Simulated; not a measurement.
## CaF2 (Fluorite, Fm-3m): optical mode 2 T1u single part against strain, fitted and tested on a withheld row

System: CaF2 (Fluorite, Fm-3m), 2 F and 1 Ca in the cell. From the study “CaF2 (Fluorite, Fm-3m) under uniaxial strain along [110]”.

Method: DFT LDA, scalar-relativistic, plane waves, PAW; PAW set soft_1. Settings shared by all rows: cutoff 420 eV, 8×8×8 k-mesh. These are harmonic frequencies at zero temperature: anharmonic shifts, linewidths and thermal expansion are left out. The PAW files were made for PBE; the program adapts parts of them to the functional of the run, but their partial waves stay those of PBE, an approximation that was not tested in this session. Only the zone centre was solved, so an instability at another wavevector cannot show here.

Without the LO-TO term; optical modes are counted from below at rest and tracked from member to member by their patterns, and modes that stay within 0.3 cm⁻¹ of each other stand once; the edges not held and the atoms are relaxed in each cell.

Computed values, one withheld:

| strain (%) | optical mode 2 T1u single part (cm⁻¹) |
| --- | --- |
| -4 | 291.92 |
| -3 | 288.05 |
| -2 | 284.41 |
| -1 | 281.04 |
| 0 | 277.87 |
| 1 | 275.10 |
| 2 | 272.60 |
| 3 | 270.42 |
| 4 | ? |

**Question.** What optical mode 2 T1u single part should the row at strain = 4 % hold? Fit a suitable law to the other rows.

**Law.** A mode that keeps its pattern shifts smoothly with strain, linearly at first; a cubic holds the slope and its change. In symbols, ω = c0 + c1 x + c2 x² + c3 x³, x in %, with optical mode 2 T1u single part in cm⁻¹.

**Fit.** Least squares on 8 rows gives c0 = 277.906, c1 = -2.9697, c2 = 0.14798 and c3 = 0.0036111.

| strain (%) | computed | fit | computed − fit |
| --- | --- | --- | --- |
| -4 | 291.92 | 291.921 | -0.001 |
| -3 | 288.05 | 288.049 | 0.001 |
| -2 | 284.41 | 284.408 | 0.002 |
| -1 | 281.04 | 281.020 | 0.020 |
| 0 | 277.87 | 277.906 | -0.036 |
| 1 | 275.10 | 275.088 | 0.012 |
| 2 | 272.60 | 272.587 | 0.013 |
| 3 | 270.42 | 270.426 | -0.006 |

At zero strain the mode shifts by -2.97 cm⁻¹, or -1.07 %, for each percent of strain.

**Prediction.** At strain = 4 % the law predicts 268.626 cm⁻¹. The computed value is 268.55 cm⁻¹, 0.076 below the prediction (under 0.1 % of it). The row lies beyond the fitted rows, so this is an extrapolation. The miss is 4.8 times the rms residual of the fit, 0.016.

Wall times in the study that this comes from, which may hold more runs than are used here (LDA, CaF2, 3 atoms, k-mesh 8×8×8, cutoff 420 eV), all on 4 threads of Intel Xeon at 2.50GHz (Skylake/Cascade Lake), shared host:

| run | runs | wall time |
| --- | --- | --- |
| cell relaxation | 10 | 3.1 to 19 s each |
| DFPT phonons | 9 | 21 to 33 s each |

[Hosts, paths, dates, database ids (printed as entryN), source tags and the programs' standing remarks are cut or masked in the printed files.]
